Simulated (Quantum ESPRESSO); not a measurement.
# Collinear magnetic orders of CuH2O2 (Spertiniite) with Quantum ESPRESSO, part 2 of 2

Does CuH2O2 (Spertiniite) prefer parallel or opposed moments, or none?

Quantum ESPRESSO 7.5; PBE with U = 6 eV on Cu d (ortho-atomic projectors); plane waves with GBRV 1.5 PBE potentials, no spin-orbit coupling.

So far, absolute magnetization (μB): step 2 (run 1, typed as ferro ++) 2.15.

**3. Start 2: antiferro +−**

Contents of pw.in:

```
&CONTROL
  calculation = 'scf'
  prefix = 'pwscf'
  outdir = './tmp'
  pseudo_dir = './pseudo'
  disk_io = 'nowf'
/
&SYSTEM
  ibrav = 0
  celldm(1) = 8
  nat = 10
  ntyp = 4
  ecutwfc = 40
  ecutrho = 280
  nbnd = 46
  occupations = 'smearing'
  smearing = 'fd'
  degauss = 0.00367493
  nspin = 2
  starting_magnetization(1) = 0.0526
  starting_magnetization(2) = -0.0526
  starting_magnetization(3) = 0
  starting_magnetization(4) = 0
/
&ELECTRONS
  conv_thr = 2d-08
  electron_maxstep = 150
  mixing_beta = 0.3
/
ATOMIC_SPECIES
Cu1    63.5460 cu_pbe_v1.2.uspp.F.UPF
Cu2    63.5460 cu_pbe_v1.2.uspp.F.UPF
H       1.0080 h_pbe_v1.4.uspp.F.UPF
O      15.9990 o_pbe_v1.2.uspp.F.UPF
CELL_PARAMETERS alat
   0.3480757413678   -1.2511168023850    0.0000000000000
   0.3480757413678    1.2511168023850    0.0000000000000
   0.0000000000000    0.0000000000000    1.2416445501854
ATOMIC_POSITIONS crystal
Cu1     0.8180000000    0.1820000000    0.2500000000
Cu2     0.1820000000    0.8180000000    0.7500000000
H       0.4942000000    0.5058000000    0.4118000000
H       0.5058000000    0.4942000000    0.9118000000
H       0.0999000000    0.9001000000    0.1914000000
H       0.9001000000    0.0999000000    0.6914000000
O       0.4417000000    0.5583000000    0.2534000000
O       0.5583000000    0.4417000000    0.7534000000
O       0.2006000000    0.7994000000    0.1967000000
O       0.7994000000    0.2006000000    0.6967000000
K_POINTS automatic
8 8 4 0 0 0
HUBBARD {ortho-atomic}
U Cu1-3d 6.0000
U Cu2-3d 6.0000
```

On the command line:

```bash
$ OMP_NUM_THREADS=1 mpirun -n 4 pw.x -nk 4 -in pw.in > pw.out
```

Output:

```text
[banner, memory and clock lines left out]
Program PWSCF v.7.5 starts

     Message from routine setup:
     using ibrav=0 with symmetry is DISCOURAGED, use correct ibrav instead

     bravais-lattice index     =            0
     lattice parameter (alat)  =       8.0000  a.u.
     unit-cell volume          =     553.6928 (a.u.)^3
     number of atoms/cell      =           10
     number of atomic types    =            4
     number of electrons       =        66.00
     number of Kohn-Sham states=           46
     kinetic-energy cutoff     =      40.0000  Ry
     charge density cutoff     =     280.0000  Ry
     scf convergence threshold =      2.0E-08
     mixing beta               =       0.3000
     number of iterations used =            8  plain     mixing
     Exchange-correlation= SLA  PW   PBE  PBE
                           (   1   4   3   4   0   0   0)
     Hubbard projectors: ortho-atomic
     Hubbard parameters of DFT+U (Dudarev formulation) in eV:
     U(Cu1-3d) =  6.0000
     U(Cu2-3d) =  6.0000

     Internal variables: lda_plus_u =T, lda_plus_u_kind = 0

     Internal variables: orbital_resolved =F, hub_pot_fix =F, apply_U = F

     celldm(1)=   8.000000  celldm(2)=   0.000000  celldm(3)=   0.000000
     celldm(4)=   0.000000  celldm(5)=   0.000000  celldm(6)=   0.000000

     crystal axes: (cart. coord. in units of alat)
               a(1) = (   0.348076  -1.251117   0.000000 )
               a(2) = (   0.348076   1.251117   0.000000 )
               a(3) = (   0.000000   0.000000   1.241645 )

     reciprocal axes: (cart. coord. in units 2 pi/alat)
               b(1) = (  1.436469 -0.399643  0.000000 )
               b(2) = (  1.436469  0.399643 -0.000000 )
               b(3) = ( -0.000000  0.000000  0.805383 )

     PseudoPot. # 1 for Cu read from file:
     cu_pbe_v1.2.uspp.F.UPF
     Pseudo is Ultrasoft + core correction, Zval = 19.0

     PseudoPot. # 2 for Cu read from file:
     cu_pbe_v1.2.uspp.F.UPF
     Pseudo is Ultrasoft + core correction, Zval = 19.0

     PseudoPot. # 3 for H  read from file:
     h_pbe_v1.4.uspp.F.UPF
     Pseudo is Ultrasoft, Zval =  1.0

     PseudoPot. # 4 for O  read from file:
     o_pbe_v1.2.uspp.F.UPF
     Pseudo is Ultrasoft + core correction, Zval =  6.0

     atomic species   valence    mass     pseudopotential
     Cu1              19.00    63.54600     Cu( 1.00)
     Cu2              19.00    63.54600     Cu( 1.00)
     H                 1.00     1.00800     H ( 1.00)
     O                 6.00    15.99900     O ( 1.00)

     Starting magnetic structure
     atomic species   magnetization
     Cu1             0.053
     Cu2            -0.053
     H               0.000
     O               0.000

      2 Sym. Ops. (no inversion) found

   Cartesian axes

     site n.     atom                  positions (alat units)
         1        Cu1    tau(   1) = (   0.3480757  -0.7957103   0.3104111  )
         2        Cu2    tau(   2) = (   0.3480757   0.7957103   0.9312334  )
         3        H      tau(   3) = (   0.3480757   0.0145130   0.5113092  )
         4        H      tau(   4) = (   0.3480757  -0.0145130   1.1321315  )
         5        H      tau(   5) = (   0.3480757   1.0011437   0.2376508  )
         6        H      tau(   6) = (   0.3480757  -1.0011437   0.8584730  )
         7        O      tau(   7) = (   0.3480757   0.1458802   0.3146327  )
         8        O      tau(   8) = (   0.3480757  -0.1458802   0.9354550  )
         9        O      tau(   9) = (   0.3480757   0.7491687   0.2442315  )
        10        O      tau(  10) = (   0.3480757  -0.7491687   0.8650538  )

     number of k points=    78  Fermi-Dirac smearing, width (Ry)=  0.0037
                       cart. coord. in units 2pi/alat
        k(    1) = (   0.0000000   0.0000000   0.0000000), wk =   0.0039062
        k(    2) = (   0.0000000   0.0000000   0.2013459), wk =   0.0078125
        k(    3) = (   0.0000000   0.0000000  -0.4026917), wk =   0.0039062
        k(    4) = (   0.1795586   0.0499554   0.0000000), wk =   0.0156250
        k(    5) = (   0.1795586   0.0499554   0.2013459), wk =   0.0156250
        [... 73 further k-points ...]

     Dense  grid:    43839 G-vectors     FFT dimensions: (  60,  60,  54)

     Smooth grid:    18841 G-vectors     FFT dimensions: (  45,  45,  40)

     Check: negative core charge=   -0.000003
     Generating pointlists ...
     new r_m :   0.1899 (alat units)  1.5188 (a.u.) for type    1
     new r_m :   0.1899 (alat units)  1.5188 (a.u.) for type    2
     new r_m :   0.0976 (alat units)  0.7805 (a.u.) for type    3
     new r_m :   0.0976 (alat units)  0.7805 (a.u.) for type    4

     Initial potential from superposition of free atoms

     starting charge      64.0000, renormalised to      66.0000

     STARTING HUBBARD OCCUPATIONS:

     =================== HUBBARD OCCUPATIONS ===================
     ------------------------ ATOM    1 ------------------------
     Tr[ns(  1)] (up, down, total) =   5.00000  3.00000  8.00000
     Atomic magnetic moment for atom   1 =   2.00000
     [... lines left out ...]
     ------------------------ ATOM    2 ------------------------
     Tr[ns(  2)] (up, down, total) =   3.00000  5.00000  8.00000
     Atomic magnetic moment for atom   2 =  -2.00000
     [... lines left out ...]
     Number of occupied Hubbard levels =   16.0000

     Atomic wfc used for Hubbard projectors are orthogonalized

     Starting wfcs are   46 randomized atomic wfcs

     Self-consistent Calculation

     iteration #  1     ecut=    40.00 Ry     beta= 0.30
     Davidson diagonalization with overlap
     ethr =  1.00E-02,  avg # of iterations =  4.7

     =================== HUBBARD OCCUPATIONS ===================
     ------------------------ ATOM    1 ------------------------
     Tr[ns(  1)] (up, down, total) =   4.91403  4.08180  8.99583
     Atomic magnetic moment for atom   1 =   0.83223
     [... lines left out ...]
     ------------------------ ATOM    2 ------------------------
     Tr[ns(  2)] (up, down, total) =   4.08198  4.91394  8.99592
     Atomic magnetic moment for atom   2 =  -0.83197
     [... lines left out ...]
     Number of occupied Hubbard levels =   17.9918

     total energy              =    -940.99267952 Ry
     estimated scf accuracy    <       1.10016466 Ry

     total magnetization       =     0.00 Bohr mag/cell
     absolute magnetization    =     2.25 Bohr mag/cell

     iteration #  2     ecut=    40.00 Ry     beta= 0.30
     Davidson diagonalization with overlap
     ethr =  1.67E-03,  avg # of iterations =  2.1

     total energy              =    -941.18378986 Ry
     estimated scf accuracy    <       0.11214236 Ry

     total magnetization       =    -0.00 Bohr mag/cell
     absolute magnetization    =     2.09 Bohr mag/cell

     [... further iterations left out ...]

     iteration # 11     ecut=    40.00 Ry     beta= 0.30
     Davidson diagonalization with overlap
     ethr =  2.17E-09,  avg # of iterations =  2.1

     total energy              =    -941.19281840 Ry
     estimated scf accuracy    <       0.00000009 Ry

     total magnetization       =     0.00 Bohr mag/cell
     absolute magnetization    =     2.15 Bohr mag/cell

     iteration # 12     ecut=    40.00 Ry     beta= 0.30
     Davidson diagonalization with overlap
     ethr =  1.36E-10,  avg # of iterations =  2.0

     Magnetic moment per site  (integrated on atomic sphere of radius R)
     atom   1 (R=0.190)  charge= 16.3926  magn=  0.7517
     atom   2 (R=0.190)  charge= 16.3925  magn= -0.7517
     atom   3 (R=0.098)  charge=  0.3968  magn= -0.0002
     atom   4 (R=0.098)  charge=  0.3968  magn=  0.0002
     atom   5 (R=0.098)  charge=  0.3449  magn=  0.0037
     atom   6 (R=0.098)  charge=  0.3449  magn= -0.0037
     atom   7 (R=0.098)  charge=  2.0737  magn=  0.0552
     atom   8 (R=0.098)  charge=  2.0737  magn= -0.0552
     atom   9 (R=0.098)  charge=  2.0629  magn=  0.0552
     atom  10 (R=0.098)  charge=  2.0629  magn= -0.0552

     End of self-consistent calculation

     =================== HUBBARD OCCUPATIONS ===================
     ------------------------ ATOM    1 ------------------------
     Tr[ns(  1)] (up, down, total) =   4.95270  4.21183  9.16454
     Atomic magnetic moment for atom   1 =   0.74087
     [... lines left out ...]
     ------------------------ ATOM    2 ------------------------
     Tr[ns(  2)] (up, down, total) =   4.21183  4.95270  9.16453
     Atomic magnetic moment for atom   2 =  -0.74087
     [... lines left out ...]
     Number of occupied Hubbard levels =   18.3291

     Number of k-points >= 100: set verbosity='high' to print the bands.

     the Fermi energy is     6.7044 ev

!    total energy              =    -941.19281860 Ry
     estimated scf accuracy    <       0.00000001 Ry
     smearing contrib. (-TS)   =      -0.00000000 Ry
     internal energy E=F+TS    =    -941.19281860 Ry

     The total energy is F=E-TS. E is the sum of the following terms:
     one-electron contribution =    -838.10343240 Ry
     hartree contribution      =     446.75902147 Ry
     xc contribution           =    -109.60717034 Ry
     ewald contribution        =    -440.37103455 Ry
     Hubbard energy            =       0.12979721 Ry

     total magnetization       =    -0.00 Bohr mag/cell
     absolute magnetization    =     2.15 Bohr mag/cell

     convergence has been achieved in  12 iterations
```

Wall time 1.8 min (4 MPI ranks of Arm Neoverse V2, shared host); peak memory 0.87 GiB; 7.4 min of CPU time.

Spin moment in the atom's sphere by atom:

```
atom  spin moment in the atom's sphere (μB)
 Cu1                                  0.752
 Cu2                                 -0.752
  H3                                  0.000
  H4                                  0.000
  H5                                  0.004
  H6                                 -0.004
  O7                                  0.055
  O8                                 -0.055
  O9                                  0.055
 O10                                 -0.055
```

Read from the output:

| Item | Value |
| --- | --- |
| smearing term TS | 3.61e-9 eV |
| magnetization | 0 μB |
| absolute magnetization | 2.147 μB |
| final state | antiferromagnetic |

Spin density in the bc plane of the conventional cell at fractional x = 0.000, with atoms of Cu and H and O within 0.2 Å of it.

Ten even steps from '_' (-2.4 e/Å³) to '@' (2.5 e/Å³), each cell a mean:
```
============================================================
================================================++++========
================================================--==========
================================================__::========
==============================================++++++++======
================================================++++========
============================================================
============================================================
==================================++++======================
========++**++================++++++++========++++==========
========++@@##================++++++++======++++++====++====
==================================++++======++++++++++++====
============================================================
============================================================
```
Columns run along b (10.6 Å), rows up along c (5.3 Å), edges of the conventional cell, whose origin can differ from the input's. Atoms in or near the plane, at fractional coordinates: Cu at (0.18, 0.25), Cu at (0.82, 0.75), H at (0.51, 0.41), H at (0.49, 0.91), H at (0.90, 0.19), H at (0.10, 0.69), O at (0.56, 0.25), O at (0.44, 0.75), O at (0.80, 0.20), O at (0.20, 0.70).

Valence density in the bc plane of the conventional cell at fractional x = 0.000, with atoms of Cu and H and O within 0.2 Å of it. It is the smooth field of the valence electrons, not physical close to the nuclei.

Ten steps, logarithmic in the rise over the least value, from '_' (0 e/Å³) to '@' (58 e/Å³), each cell a mean:
```
__________________________..::..____________________________
____________..________..::----::______________::----..______
________..::--::______::==++==::____________..++%%##--______
____..::--==++--..____::==++==::____________::**@@@@==..____
____..::--==++==..____..--==--..____________..==**++::______
______....----::________......________________..::..________
__________....______________________________________________
____________________________..::..__________________________
________::----..____________..----::..________....__________
______::**%%##--____________..--====--..____..----::..______
______::##@@%%==____________..--++++--..____::==++==::..____
______..==**++::______________::----::______::==++==::::____
________..::..________________......________..----::..______
______________________________________________....__________
```
Columns run along b (10.6 Å), rows up along c (5.3 Å), edges of the conventional cell, whose origin can differ from the input's. Atoms in or near the plane, at fractional coordinates: Cu at (0.18, 0.25), Cu at (0.82, 0.75), H at (0.51, 0.41), H at (0.49, 0.91), H at (0.90, 0.19), H at (0.10, 0.69), O at (0.56, 0.25), O at (0.44, 0.75), O at (0.80, 0.20), O at (0.20, 0.70).

**4. Run 3 (no spin polarisation)**

Edit pw.in of step 3 so:

```diff
@@ -11,3 +11,3 @@
   nat = 10
-  ntyp = 4
+  ntyp = 3
   ecutwfc = 40
@@ -18,7 +18,2 @@
   degauss = 0.00367493
-  nspin = 2
-  starting_magnetization(1) = 0.0526
-  starting_magnetization(2) = -0.0526
-  starting_magnetization(3) = 0
-  starting_magnetization(4) = 0
 /
@@ -30,4 +25,3 @@
 ATOMIC_SPECIES
-Cu1    63.5460 cu_pbe_v1.2.uspp.F.UPF
-Cu2    63.5460 cu_pbe_v1.2.uspp.F.UPF
+Cu     63.5460 cu_pbe_v1.2.uspp.F.UPF
 H       1.0080 h_pbe_v1.4.uspp.F.UPF
@@ -39,4 +33,4 @@
 ATOMIC_POSITIONS crystal
-Cu1     0.8180000000    0.1820000000    0.2500000000
-Cu2     0.1820000000    0.8180000000    0.7500000000
+Cu      0.8180000000    0.1820000000    0.2500000000
+Cu      0.1820000000    0.8180000000    0.7500000000
 H       0.4942000000    0.5058000000    0.4118000000
@@ -52,3 +46,2 @@
 HUBBARD {ortho-atomic}
-U Cu1-3d 6.0000
-U Cu2-3d 6.0000
+U Cu-3d 6.0000
```

Output:

```text
     [... lines left out ...]
Program PWSCF v.7.5 starts
     [... lines left out ...]
     number of atoms/cell      =           10
     [... lines left out ...]
     number of electrons       =        66.00
     number of Kohn-Sham states=           46
     kinetic-energy cutoff     =      40.0000  Ry
     charge density cutoff     =     280.0000  Ry
     scf convergence threshold =      2.0E-08
     [... lines left out ...]
      4 Sym. Ops. (no inversion) found ( 2 have fractional translation)
     [... lines left out ...]
     number of k points=    63  Fermi-Dirac smearing, width (Ry)=  0.0037
     [... lines left out ...]
     iteration # 12     ecut=    40.00 Ry     beta= 0.30
     [... lines left out ...]
     Tr[ns(  1)] =   9.34667
     [... lines left out ...]
     Tr[ns(  2)] =   9.34667
     [... lines left out ...]
     the Fermi energy is     6.2289 ev
!    total energy              =    -941.10516751 Ry
     estimated scf accuracy    <          1.8E-09 Ry
     smearing contrib. (-TS)   =      -0.00193131 Ry
     [... lines left out ...]
     convergence has been achieved in  12 iterations
```

Wall time 46 s (4 MPI ranks); peak memory 0.6 GiB; 3.1 min of CPU time.

Read from the output:

* smearing term TS: 0.02628 eV
* final state: non-magnetic (no spin polarisation)

**5. An input with a fault**

As a test, an input with a fault in it is run.

Edit pw.in of step 4 so:

```diff
@@ -9,8 +9,7 @@
   ibrav = 0
-  celldm(1) = 8
   nat = 10
-  ntyp = 3
+  ntyp = 4
   ecutwfc = 40
   ecutrho = 280
-  nbnd = 46
+  nbnd = 47
   occupations = 'smearing'
@@ -18,2 +17,6 @@
   degauss = 0.00367493
+  nspin = 2
+  starting_magnetization(1) = 0.0526
+  starting_magnetization(2) = 0
+  starting_magnetization(3) = 0
 /
@@ -21,3 +24,3 @@
   conv_thr = 2d-08
-  electron_maxstep = 150
+  electron_maxstep = 60
   mixing_beta = 0.3
@@ -28,6 +31,6 @@
 O      15.9990 o_pbe_v1.2.uspp.F.UPF
-CELL_PARAMETERS alat
-   0.3480757413678   -1.2511168023850    0.0000000000000
-   0.3480757413678    1.2511168023850    0.0000000000000
-   0.0000000000000    0.0000000000000    1.2416445501854
+CELL_PARAMETERS angstrom
+   1.4735500000   -5.2965000000    0.0000000000
+   1.4735500000    5.2965000000    0.0000000000
+   0.0000000000    0.0000000000    5.2564000000
 ATOMIC_POSITIONS crystal
```

Output:

```text
     [... lines left out ...]
Program PWSCF v.7.5 starts
     Error in routine  card_atomic_species (5010):
     cannot read atomic specie from: CELL_PARAMETERS angstrom
 %%%%%%%%%%%%%%%%%%%%%%%%%%%%%%%%%%%%%%%%%%%%%%%%%%%%%%%%%%%%%%%%%%%%%%%%%%%%%%
     stopping ...
```

The job ended after 0.48 s (4 MPI ranks; peak memory 0.06 GiB).

The program refused the input before any cycle.

The program's message: “card_atomic_species (5010): cannot read atomic specie from: CELL_PARAMETERS angstrom”

The fault put into the input: a wrong number of types.

**6. The states side by side**

An order is kept where moments of 0.15 μB or more survive with the typed signs; meshes match where a doubled cell samples the same k points as the first cell.

Orders:

```
               start        final state  typed order kept  energy over the lowest (meV a seeded atom)  largest site moment (μB)  net moment (μB a cell of the first run)  mesh matched  CPU time (s)
            ferro ++      ferromagnetic               yes                                           0                    0.7518                                        2           yes         435.1
        antiferro +-  antiferromagnetic               yes                                      0.3838                    0.7517                                        0           yes         442.1
no spin polarisation       non-magnetic                 -                                       596.7                         0                                        0           yes         184.8
```

**7. Occupations of the corrected shells in the lowest state**

Occupations of the Hubbard shells:

```
block  type  shell  spin  electrons             occupation numbers
    1    Cu     3d    up      4.953  0.984 0.991 0.991 0.992 0.995
    1    Cu     3d  down      4.212  0.266 0.979 0.989 0.989 0.989
    2    Cu     3d    up      4.953  0.984 0.991 0.991 0.992 0.995
    2    Cu     3d  down      4.212  0.266 0.979 0.989 0.989 0.989
```

**8. Outcome**

| Quantity | Value |
| --- | --- |
| lowest state found | ferromagnetic (from ferro ++) |
| largest site moment | 0.752 μB |
| next state with moments | antiferromagnetic, 0.384 meV a seeded atom higher |
| state without moments (under the same U) | 597 meV a seeded atom higher |

In words: The two lowest states lie so close that the mesh, the smearing, the functional or spin–orbit coupling could swap them. Under a U the spinless run pays the Hubbard penalty of a partly filled shell, so its energy overstates what forming the moments gains. This is the lowest of 3 collinear or spinless starts, no proof of the ground state.

[Logs and program files are shortened in this print: banners, set-up blocks, solver, clock and traceback lines can be left out without a mark of their own.]

[Logs are printed without paths, hosts, clocks, repeated set-up lines and the standing remarks that a program may print on its own settings, such as how far it seeks lower states.]

[Hosts, paths, dates, database ids (printed as entryN), source tags and the programs' standing remarks are cut or masked in the printed files.]

[Where a cell is said to come from a database of computed structures, the database is the Materials Project.]
